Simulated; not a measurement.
# Hf (P6_3/mmc, 2 atoms in the cell): optical mode 1 E2g against strain, fitted and tested on a withheld row

System: Hf (P6_3/mmc, 2 atoms in the cell), 2 Hf in the cell. From the study “Hf (P6_3/mmc, 2 atoms in the cell) under biaxial strain in the (0001) plane, that of a and b”.

Method: DFT PBEsol, scalar-relativistic, plane waves, PAW; PAW set soft_1. Settings shared by all rows: cutoff 420 eV, 15×15×8 k-mesh. These are harmonic frequencies at zero temperature: anharmonic shifts, linewidths and thermal expansion are left out. Spin-orbit coupling is left out, which can matter for the heavy elements here. The PAW files were made for PBE; the program adapts parts of them to the functional of the run, but their partial waves stay those of PBE, an approximation that was not tested in this session. Only the zone centre was solved, so an instability at another wavevector cannot show here.

Optical modes are counted from below at rest and tracked from member to member by their patterns, and modes that stay within 0.3 cm⁻¹ of each other stand once; labels, where given, are those at rest; the edges not held and the atoms are relaxed in each cell; all runs use 15×15×8 k points and Methfessel-Paxton smearing of 0.2 eV.

Results; the value marked ? is withheld:

| strain (%) | optical mode 1 E2g (cm⁻¹) |
| --- | --- |
| -4 | 63.85 |
| -3 | ? |
| -2 | 72.11 |
| -1 | 76.07 |
| 0 | 79.25 |
| 1 | 81.74 |
| 2 | 83.64 |
| 3 | 85.10 |
| 4 | 86.30 |

**Question.** Choose a law, fit it, and give the withheld optical mode 1 E2g (strain = -3 %).

**Law.** A mode that keeps its pattern shifts smoothly with strain, linearly at first; a cubic holds the slope and its change. In symbols, ω = c0 + c1 x + c2 x² + c3 x³, x in %, with optical mode 1 E2g in cm⁻¹.

**Fit.** Least squares on 8 rows gives c0 = 79.0746, c1 = 2.8571, c2 = -0.25514 and c3 = -0.003538.

| strain (%) | computed | fit | computed − fit |
| --- | --- | --- | --- |
| -4 | 63.85 | 63.790 | 0.060 |
| -2 | 72.11 | 72.368 | -0.258 |
| -1 | 76.07 | 75.966 | 0.104 |
| 0 | 79.25 | 79.075 | 0.175 |
| 1 | 81.74 | 81.673 | 0.067 |
| 2 | 83.64 | 83.740 | -0.100 |
| 3 | 85.10 | 85.254 | -0.154 |
| 4 | 86.30 | 86.194 | 0.106 |

At zero strain the mode shifts by 2.86 cm⁻¹, or 3.61 %, for each percent of strain.

**Prediction.** At strain = -3 % the law predicts 68.303 cm⁻¹. The computed value is 67.64 cm⁻¹, 0.663 below the prediction (1.0 % of it). The row lies between fitted rows, so this is an interpolation. The miss is 4.7 times the rms residual of the fit, 0.142.

So the prediction fails: the law follows the fitted rows but not this one.

Wall times in the study that this comes from, which may hold more runs than are used here (PBEsol, Hf, 2 atoms, k-mesh 15×15×8, cutoff 420 eV), all on 4 threads of Intel Xeon at 2.50GHz (Skylake/Cascade Lake), shared host:

| run | runs | wall time |
| --- | --- | --- |
| cell relaxation | 10 | 27 to 44 s each |
| DFPT phonons | 9 | 67 s to 1.7 min each |

[Hosts, paths, dates, database ids (printed as entryN), source tags and the programs' standing remarks are cut or masked in the printed files.]
